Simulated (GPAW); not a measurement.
## Quasiparticle gap of ZrSe2 (P-3m1) in GPAW

Wanted: ground state, empty states, screening and self-energy for ZrSe2 (P-3m1).

Calculated with GPAW 26.7.0; LDA and many-body steps on it, plane waves.

The database entry behind the starting cell differs from later determinations by our own check (c about 0.8 % long), so it need not match the best structure at ambient conditions.

### 1. Starting point

Symmetry: P-3m1, No. 164, trigonal system. Conventional cell: a = 3.798 Å, b = 3.798 Å, c = 6.192 Å, α = 90.00°, β = 90.00°, γ = 120.00°. Nearest to Zr lie 6 Se at 2.68 Å. Nearest to Se lie 3 Zr at 2.68 Å. Farther neighbours and most contacts between anions are not listed.

The cell and positions come from the Crystallography Open Database and are kept as given unless a step says otherwise.

### 2. Ground state

This step: GPAW 26.7.0; DFT, LDA, plane waves, PAW.

The ground-state density comes first.

The input, run.py:

```python
import json
import numpy as np
from gpaw.mpi import world
from ase import Atoms
from gpaw import GPAW, PW, FermiDirac

atoms = Atoms(['Zr', 'Se', 'Se'],
    cell=[[3.7980000000, 0.0000000000, 0.0000000000],
      [-1.8990000000, 3.2891644836, 0.0000000000],
      [0.0000000000, 0.0000000000, 6.1920000000]],
    scaled_positions=[[0.0000000000, 0.0000000000, 0.0000000000],
      [0.3333333333, 0.6666666667, 0.2500000000],
      [0.6666666667, 0.3333333333, 0.7500000000]],
    pbc=(True, True, True))
calc = GPAW(mode=PW(450),
    xc='LDA',
    kpts={'size': (6, 6, 4), 'gamma': True},
    occupations=FermiDirac(0.001),
    nbands=-7,
    convergence={'density': 1e-6, 'bands': -3},
    maxiter=100,
    txt='gs.txt')
atoms.calc = calc
res = {'energy': atoms.get_potential_energy()}
kpts = calc.get_ibz_k_points()
res['kpts'] = kpts
res['eigenvalues'] = [calc.get_eigenvalues(kpt=k) for k in range(len(kpts))]
res['n_electrons'] = calc.get_number_of_electrons()
calc.write('gs.gpw')

if world.rank == 0:
    with open('result.json', 'w') as f:
        json.dump(res, f, default=lambda x: x.tolist())
```

On the command line:

```console
mpirun -n 4 gpaw python run.py
```

Numbers of over 12 decimals in the logs are rounded to 6 here.

The log of the run:

```text
__  _  _
 | _ |_)|_||  |
 |__||  | ||/\| - 26.7.0

Input parameters:
  mode=PW(ecut=450.000000),
  convergence={'density': 1e-06, 'bands': -3},
  kpts=MonkhorstPack(size=(6, 6, 4), gamma=True),
  maxiter=100,
  nbands=-7,
  occupations=Occupations(name='fermi-dirac', width=0.001, fixmagmom=False),
  xc=XC(name='LDA')
  [... matrices ...]
Diagonalizing LCAO Hamiltonian
Converting LCAO to pw mode

            Se

        Se

       Zr

Atoms  # Å, Bohr magnetons
|   | symbol |         x |        y |        z |    initial magnetic moments |
| 0 |     Zr |  0.000000 | 0.000000 | 0.000000 | ( 0.0000,  0.0000,  0.0000) |
| 1 |     Se | -0.000000 | 2.192776 | 1.548000 | ( 0.0000,  0.0000,  0.0000) |
| 2 |     Se |  1.899000 | 1.096388 | 4.644000 | ( 0.0000,  0.0000,  0.0000) |

Unit cell  # Å
| periodic |         x |        y |        z |  lengths |     angles |
|      yes |  3.798000 | 0.000000 | 0.000000 | 3.798000 |  90.000000 |
|      yes | -1.899000 | 3.289164 | 0.000000 | 3.798000 |  90.000000 |
|      yes |  0.000000 | 0.000000 | 6.192000 | 6.192000 | 120.000000 |

Number of symmetries: 12
Symmetry operations  # r_c * U_cc + t_c -> r_c
|    | kind |            matrix            |
|  0 |  σ   |  1, 1, 0,  0,-1, 0,  0, 0, 1 |
|  1 |  S6  |  1, 1, 0, -1, 0, 0,  0, 0,-1 |
|  2 |  E   |  1, 0, 0,  0, 1, 0,  0, 0, 1 |
|  3 |  C2  |  1, 0, 0, -1,-1, 0,  0, 0,-1 |
|  4 |  C2  |  0, 1, 0,  1, 0, 0,  0, 0,-1 |
|  5 |  C3  |  0, 1, 0, -1,-1, 0,  0, 0, 1 |
|  6 |  S6  |  0,-1, 0,  1, 1, 0,  0, 0,-1 |
|  7 |  σ   |  0,-1, 0, -1, 0, 0,  0, 0, 1 |
|  8 |  σ   | -1, 0, 0,  1, 1, 0,  0, 0, 1 |
|  9 |  i   | -1, 0, 0,  0,-1, 0,  0, 0,-1 |
| 10 |  C3  | -1,-1, 0,  1, 0, 0,  0, 0, 1 |
| 11 |  C2  | -1,-1, 0,  0, 1, 0,  0, 0,-1 |

BZ-sampling:
  Number of BZ points: 144
  Number of IBZ points: 24

  Monkhorst-Pack size: [6, 6, 4]
  Monkhorst-Pack shift: [0.083333, 0.083333, 0.125]

K-points  # in reciprocal-cell coordinates
|     |                                coordinates |     weight |
|   0 | (  0.00000000,   0.00000000,   0.00000000) | 0.00694444 |
|   1 | (  0.00000000,   0.00000000,   0.25000000) | 0.01388889 |
|   2 | (  0.00000000,   0.00000000,   0.50000000) | 0.00694444 |
|   3 | (  0.16666667,   0.00000000,  -0.25000000) | 0.04166667 |
|   4 | (  0.16666667,   0.00000000,   0.00000000) | 0.04166667 |
|   5 | (  0.16666667,   0.00000000,   0.25000000) | 0.04166667 |
|   6 | (  0.16666667,   0.00000000,   0.50000000) | 0.04166667 |
|   7 | (  0.33333333,  -0.16666667,   0.00000000) | 0.04166667 |
|   8 | (  0.33333333,  -0.16666667,   0.25000000) | 0.08333333 |
|   9 | (  0.33333333,  -0.16666667,   0.50000000) | 0.04166667 |
| ... |                                            |            |
|  23 | (  0.50000000,   0.50000000,   0.50000000) | 0.02083333 |

Plane wave coefficients: 1713
Cutoff: 450.000000 eV

Spin-components: 1 (collinear spins)
Bands:           19
Projectors:      16
Spin-degeneracy: 2
Datatype:        complex128

  Storage: CPU
  Wave functions: 12_498_048 bytes (3_124_512 per core)
  Projectors: 15_129_216 bytes (3_782_304 per core)
  [... matrices ...]
Parallelization:
  kpt:    4
  domain: 1
  band:   1

Density:
  Valence electrons: 24.0
  Components: 1
  Grid points: [20 20 32]
  Charge: 0.0  # |e|

Potential:
  Grid points: [20 20 32]

species:
  Zr:
    name:    Zirconium
    Z:       40.0
    valence: 12
    core:    28
    charge:  0.0  # [|e|]
    compensation charges:
      type: gauss
      rc: 0.40  # [Å]
      lmax: 2
    cutoffs:
      filter: 2.39  # [Å]
      core: 1.59  # [Å]
    projectors
    | kind |    occ | energy [eV] | rcut [Å] |
    |   4s |  2.000 |     -54.491 |    1.323 |
    |   5s |  2.000 |      -4.587 |    1.323 |
    |   4p |  6.000 |     -32.510 |    1.334 |
    |   5p |  0.000 |      -1.548 |    1.334 |
    |   4d |  2.000 |      -3.736 |    1.244 |
    |    d |        |      23.475 |    1.244 |

    Using partial waves for Zr as LCAO basis

  Se:
    name:    Selenium
    Z:       34.0
    valence: 6
    core:    28
    charge:  0.0  # [|e|]
    compensation charges:
      type: gauss
      rc: 0.27  # [Å]
      lmax: 2
    cutoffs:
      filter: 1.77  # [Å]
      core: 2.67  # [Å]
    projectors
    | kind |    occ | energy [eV] | rcut [Å] |
    |   4s |  2.000 |     -17.472 |    0.847 |
    |   4p |  4.000 |      -6.656 |    1.005 |
    |    s |        |       9.739 |    0.847 |
    |    p |        |      20.555 |    1.005 |
    |    d |        |       0.000 |    0.847 |

    Using partial waves for Se as LCAO basis

Reference energy: -229820.909977  # eV

eigensolver:
  PPCG
  Converge bands: -3
  niter=2

density mixing:
  MSR1-Mixer
  Pratt-step length: 0.05
  Maximum mixing coefficient: 0.75
  Old densities: 10
  SVD Regularization: 0.005
  Good broyden scale: 1.0
  Trust region scale: 1.0
  Backstep threshold: 4.0
  History deletion threshold: 6.0
  Fourier metric: weight=20.0, sigma=0.015

occupation numbers:
  Fermi-Dirac:
    width: 0.0010  # eV

poisson solver:
  ecut: 3600.000000  # eV

xc functional:
  name: None

Initialization done in: 1.284 s

convergence criteria:
- Maximum integral of absolute [dens]ity change: 1e-06 electrons / valence electron
- Maximum [total energy] change in last 3 cyles: 0.0005 eV / valence electron
- Maximum integral of absolute [eigenst]ate change: 4e-08 eV^2 / valence electron
maximum number of iterations: 100

SCF iterations
|iter     |     time |      energy | eigst |  dens |
|iter:   1|  |  -20.949533 | +0.55 |       |
|iter:   2|  |  -20.843323 | -1.36 | -1.10 |
|iter:   3|  |  -20.488088 | -1.08 | -1.15 |
|iter:   4|  |  -20.478398 | -1.70 | -1.63 |
|iter:   5|  |  -20.473296 | -2.25 | -1.93 |
|iter:   6|  |  -20.470705c| -3.17 | -2.15 |
|iter:   7|  |  -20.470712c| -4.81 | -3.33 |
|iter:   8|  |  -20.470713c| -6.06 | -3.78 |
|iter:   9|  |  -20.470713c| -7.09 | -4.48 |
|iter:  10|  |  -20.470713c| -7.50c| -5.15 |
|iter:  11|  |  -20.470713c| -7.91c| -5.65 |
|iter:  12|  |  -20.470713c| -8.26c| -6.26c|

Converged in 12 steps
SCF loop duration: 1.595 s (0.133 s/step)
Energy contributions relative to reference atoms: (reference = -229820.909977)
  [... matrices ...]
Energy contributions:
  Kinetic:          20.266871
  Coulomb:         -22.925396
  Zero:              0.211385
  External:          0.000000
  Xc:              -18.023574
  Entropy:          -0.000000
  Spinorbit:         0.000000
  ----------------------------
  Free energy:     -20.470713
  Extrapolated:    -20.470713

dipole moment: (-6.940873, -12.021944, -22.631851)  # |e|*Ang

Fermi level: 5.534
Eigenvalues  # (at kpt = [0.000, 0.000, 0.000])
| band index |      eig [eV] | occ [0-2] |
|          0 |       -43.997 |     2.000 |
|        ... |               |           |
|          4 |        -7.903 |     2.000 |
|          5 |        -6.645 |     2.000 |
|          6 |         0.633 |     2.000 |
|          7 |         2.622 |     2.000 |
|          8 |         2.622 |     2.000 |
|          9 |         5.303 |     2.000 |
|         10 |         5.303 |     2.000 |
|         11 |         5.353 |     2.000 |
|         12 |         6.321 |     0.000 |
|         13 |         6.321 |     0.000 |
|         14 |         6.836 |     0.000 |
|         15 |         9.670 |     0.000 |
|         16 |         9.670 |     0.000 |
|         17 |         9.830 |     0.000 |
|         18 |        10.301 |     0.000 |

Gap: 0.286 eV
Transition (v -> c):
  (s=0, k=0, n=11, [0.00, 0.00, 0.00]) -> (s=0, k=23, n=12, [0.50, 0.50, 0.50])
Direct/indirect transitions are different
Direct gap: 0.968 eV
Transition at: (s=0, k=0, n=11, [0.00, 0.00, 0.00])
# Writing to gs.gpw (mode='')
  [... matrices ...]
```

The job ended after 4.4 s (4 MPI ranks of Intel Xeon 6975P-C (Granite Rapids), shared host; peak memory 0.68 GiB).

This step gave:

- total energy: -20.47 eV
- gap: 0.2860 eV
- k of the valence top: 0, 0, 0
- k of the conduction bottom: 0.5, 0.5, 0.5
- least direct gap: 0.9678 eV

The gap is indirect, with the least direct gap 0.68 eV higher.

### 3. Bands along the symmetry lines

Levels along a band path, at the cheap level, show where the edges lie and whether the meshes to come will hold them.

The input, run.py:

```python
import json
import numpy as np
from gpaw.mpi import world
from gpaw import GPAW

path = [[0.000000, 0.000000, 0.000000],
    [0.062500, 0.000000, 0.000000],
    [0.125000, 0.000000, 0.000000],
    [0.187500, 0.000000, 0.000000],
    [0.250000, 0.000000, 0.000000],
    [0.312500, 0.000000, 0.000000],
    [0.375000, 0.000000, 0.000000],
    [0.437500, 0.000000, 0.000000],
    [0.500000, 0.000000, 0.000000],
    [0.479167, 0.041667, 0.000000],
    [0.458333, 0.083333, 0.000000],
    [0.437500, 0.125000, 0.000000],
    [0.416667, 0.166667, 0.000000],
    [0.395833, 0.208333, 0.000000],
    [0.375000, 0.250000, 0.000000],
    [0.354167, 0.291667, 0.000000],
    [0.333333, 0.333333, 0.000000],
    [0.291667, 0.291667, 0.000000],
    [0.250000, 0.250000, 0.000000],
    [0.208333, 0.208333, 0.000000],
    [0.166667, 0.166667, 0.000000],
    [0.125000, 0.125000, 0.000000],
    [0.083333, 0.083333, 0.000000],
    [0.041667, 0.041667, 0.000000],
    [0.000000, 0.000000, 0.000000],
    [0.000000, 0.000000, 0.062500],
    [0.000000, 0.000000, 0.125000],
    [0.000000, 0.000000, 0.187500],
    [0.000000, 0.000000, 0.250000],
    [0.000000, 0.000000, 0.312500],
    [0.000000, 0.000000, 0.375000],
    [0.000000, 0.000000, 0.437500],
    [0.000000, 0.000000, 0.500000],
    [0.062500, 0.000000, 0.500000],
    [0.125000, 0.000000, 0.500000],
    [0.187500, 0.000000, 0.500000],
    [0.250000, 0.000000, 0.500000],
    [0.312500, 0.000000, 0.500000],
    [0.375000, 0.000000, 0.500000],
    [0.437500, 0.000000, 0.500000],
    [0.500000, 0.000000, 0.500000],
    [0.479167, 0.041667, 0.500000],
    [0.458333, 0.083333, 0.500000],
    [0.437500, 0.125000, 0.500000],
    [0.416667, 0.166667, 0.500000],
    [0.395833, 0.208333, 0.500000],
    [0.375000, 0.250000, 0.500000],
    [0.354167, 0.291667, 0.500000],
    [0.333333, 0.333333, 0.500000],
    [0.291667, 0.291667, 0.500000],
    [0.250000, 0.250000, 0.500000],
    [0.208333, 0.208333, 0.500000],
    [0.166667, 0.166667, 0.500000],
    [0.125000, 0.125000, 0.500000],
    [0.083333, 0.083333, 0.500000],
    [0.041667, 0.041667, 0.500000],
    [0.000000, 0.000000, 0.500000],
    [0.500000, 0.000000, 0.500000],
    [0.500000, 0.000000, 0.437500],
    [0.500000, 0.000000, 0.375000],
    [0.500000, 0.000000, 0.312500],
    [0.500000, 0.000000, 0.250000],
    [0.500000, 0.000000, 0.187500],
    [0.500000, 0.000000, 0.125000],
    [0.500000, 0.000000, 0.062500],
    [0.500000, 0.000000, 0.000000],
    [0.333333, 0.333333, 0.500000],
    [0.333333, 0.333333, 0.437500],
    [0.333333, 0.333333, 0.375000],
    [0.333333, 0.333333, 0.312500],
    [0.333333, 0.333333, 0.250000],
    [0.333333, 0.333333, 0.187500],
    [0.333333, 0.333333, 0.125000],
    [0.333333, 0.333333, 0.062500],
    [0.333333, 0.333333, 0.000000]]
calc = GPAW('gs.gpw').fixed_density(kpts=path,
    symmetry='off',
    nbands=22,
    convergence={'bands': 18},
    txt='bands.txt')
res = {}
kpts = calc.get_ibz_k_points()
res['kpts'] = kpts
res['eigenvalues'] = [calc.get_eigenvalues(kpt=k) for k in range(len(kpts))]
res['n_electrons'] = calc.get_number_of_electrons()

if world.rank == 0:
    with open('result.json', 'w') as f:
        json.dump(res, f, default=lambda x: x.tolist())
```

On the command line:

```console
mpirun -n 4 gpaw python run.py
```

The log of the run:

```text
Diagonalizing LCAO Hamiltonian
Converting LCAO to pw mode
convergence criteria:
- Maximum integral of absolute [eigenst]ate change: 4e-08 eV^2 / valence electron
maximum number of iterations: 100

SCF iterations
|iter     |     time |      energy | eigst |  dens |
|iter:   1|  |             | +0.82 |       |
|iter:   2|  |             | -0.97 |       |
|iter:   3|  |             | -2.07 |       |
[...]
|iter:   7|  |             | -6.35 |       |
|iter:   8|  |             | -7.29 |       |
|iter:   9|  |             | -7.70c|       |
SCF steps: 9
  __  _  _
 | _ |_)|_||  |
 |__||  | ||/\| - 26.7.0

Input parameters:
  mode=PW(ecut=450.000000),
  convergence={'bands': 18},
  gpts=array([20, 20, 32]),
  kpts=KPoints(kpts=array([[0.      , 0.      , 0.      ],
         [0.0625  , 0.      , 0.      ],
         [0.125   , 0.      , 0.      ],
         [0.1875  , 0.      , 0.      ],
[...]
[0.479167, 0.041667, 0.      ],
         [0.458333, 0.083333, 0.      ],
[...]
[0.416667, 0.166667, 0.      ],
[...]
[0.5     , 0.      , 0.0625  ],
         [0.5     , 0.      , 0.      ],
[...]
[0.333333, 0.333333, 0.125   ],
         [0.333333, 0.333333, 0.0625  ],
         [0.333333, 0.333333, 0.      ]])),
  maxiter=100,
  nbands=22,
  occupations=Occupations(name='fermi-dirac', width=0.001, fixmagmom=False),
  parallel={},
  symmetry=Symmetry(point_group=False, time_reversal=False),
  xc=XC(name='LDA')
```

Run time: 6.3 s. Hardware: 4 MPI ranks; peak memory 0.77 GiB.

Numbers from this step:

```yaml
gap: 0.2790 eV
k_of_the_valence_top: 0.0625, 0, 0
k_of_the_conduction_bottom: 0.5, 0, 0.5
least_direct_gap: 0.9678 eV
```

The gap is 0.279 eV, −0.007 eV from the run before at this level.

The electronic bands at the labelled points (eV, zero at the top of the highest filled band):

```
    point  band 9  band 10  band 11  band 12  band 13  band 14  band 15  band 16
        Γ   -2.74    -0.06    -0.06    -0.01     0.96     0.96     1.48     4.31
  halfway   -2.75    -2.51    -1.13    -0.65     0.78     2.03     2.20     4.16
        M   -2.70    -2.51    -2.16    -1.37     0.48     2.42     2.75     4.76
  halfway   -2.60    -2.43    -2.40    -1.83     1.28     2.42     2.56     4.15
        K   -3.58    -2.33    -2.33    -1.75     1.59     2.52     2.52     4.01
  halfway   -3.12    -2.41    -1.83    -0.75     1.17     1.94     2.49     3.64
        Γ   -2.74    -0.06    -0.06    -0.01     0.96     0.96     1.48     4.31
  halfway   -2.71    -1.05    -0.14    -0.14     0.95     0.95     1.76     4.50
        A   -2.69    -2.13    -0.22    -0.22     0.93     0.93     1.86     4.71
  halfway   -2.54    -2.30    -1.10    -1.02     0.73     2.10     2.60     3.62
        L   -2.69    -2.54    -1.06    -0.98     0.28     2.42     2.73     4.46
  halfway   -2.62    -2.58    -1.95    -1.36     0.97     2.39     2.46     4.17
        H   -3.40    -2.39    -2.01    -2.01     1.65     2.11     2.11     4.84
  halfway   -2.58    -2.06    -1.88    -0.99     1.37     1.58     2.78     3.81
        A   -2.69    -2.13    -0.22    -0.22     0.93     0.93     1.86     4.71
jump to L   -2.69    -2.54    -1.06    -0.98     0.28     2.42     2.73     4.46
  halfway   -2.61    -2.56    -1.55    -1.21     0.42     2.42     2.74     4.73
        M   -2.70    -2.51    -2.16    -1.37     0.48     2.42     2.75     4.76
jump to H   -3.40    -2.39    -2.01    -2.01     1.65     2.11     2.11     4.84
  halfway   -3.63    -2.16    -2.16    -2.04     1.62     2.29     2.29     4.41
        K   -3.58    -2.33    -2.33    -1.75     1.59     2.52     2.52     4.01
```

### 4. Empty states on the mesh, 6×6×4 mesh, 506 bands

The sums over transitions need many empty states on a uniform mesh; this step solves for them.

The input, run.py:

```python
import json
import numpy as np
from gpaw.mpi import world
from gpaw import GPAW

calc = GPAW('gs.gpw').fixed_density(kpts={'size': (6, 6, 4), 'gamma': True},
    parallel={'domain': 1, 'band': 1},
    txt='nscf.txt')
calc.diagonalize_full_hamiltonian(nbands=506)
calc.write('full.gpw', mode='all')
res = {}
kpts = calc.get_ibz_k_points()
res['kpts'] = kpts
res['eigenvalues'] = [calc.get_eigenvalues(kpt=k) for k in range(len(kpts))]
res['n_electrons'] = calc.get_number_of_electrons()

if world.rank == 0:
    with open('result.json', 'w') as f:
        json.dump(res, f, default=lambda x: x.tolist())
```

On the command line:

```console
mpirun -n 4 gpaw python run.py
```

The log of the run:

```text
Diagonalizing LCAO Hamiltonian
Converting LCAO to pw mode
convergence criteria:
- Maximum integral of absolute [eigenst]ate change: 4e-08 eV^2 / valence electron
maximum number of iterations: 100

SCF iterations
|iter     |     time |      energy | eigst |  dens |
|iter:   1|  |             | +0.67 |       |
|iter:   2|  |             | -1.17 |       |
|iter:   3|  |             | -2.09 |       |
[...]
|iter:   8|  |             | -6.81 |       |
|iter:   9|  |             | -7.34 |       |
|iter:  10|  |             | -7.74c|       |
SCF steps: 10
  __  _  _
 | _ |_)|_||  |
 |__||  | ||/\| - 26.7.0

Input parameters:
  mode=PW(ecut=450.000000),
  convergence={'density': 1e-06, 'bands': -3},
  gpts=array([20, 20, 32]),
  kpts=MonkhorstPack(size=(6, 6, 4), gamma=True),
  maxiter=100,
  nbands=19,
  occupations=Occupations(name='fermi-dirac', width=0.001, fixmagmom=False),
  parallel={'domain': 1, 'band': 1},
  xc=XC(name='LDA')
Matrix size: 1713x1713
# Writing to full.gpw (mode='all')
  [... matrices ...]

timing:  # [seconds]
  Total: 14.899  # ━━━━━━━━━━━━━━━━━━━━━━━━━━━━━━━━━━━━━━━━━━━━━━━━━━━━━━━━━━
```

Wall time 19 s (4 MPI ranks); peak memory 1.8 GiB; 74 s of CPU time.

Numbers from this step:

| Quantity | Value |
| --- | --- |
| gap | 0.2860 eV |
| k of the valence top | 0, 0, 0 |
| k of the conduction bottom | 0.5, 0.5, 0.5 |
| least direct gap | 0.9678 eV |
| k points computed | 24 |
| lowest point of the top converged band, above the valence top | 185.1391 eV |

On this mesh the gap is 0.286 eV.

(Continued in part 2 of 2.)

[Paths, hosts, dates, memory and timing lines, banners, echoed tables and standing remarks are left out of the program output.]

[Logs are printed without paths, hosts, clocks, repeated set-up lines and the standing remarks that a program may print on its own settings, such as how far it seeks lower states.]

[Runs of the session that timed out or met a known fault of the program may be left out.]

[Hosts, paths, dates, database ids (printed as entryN), source tags and the programs' standing remarks are cut or masked in the printed files.]
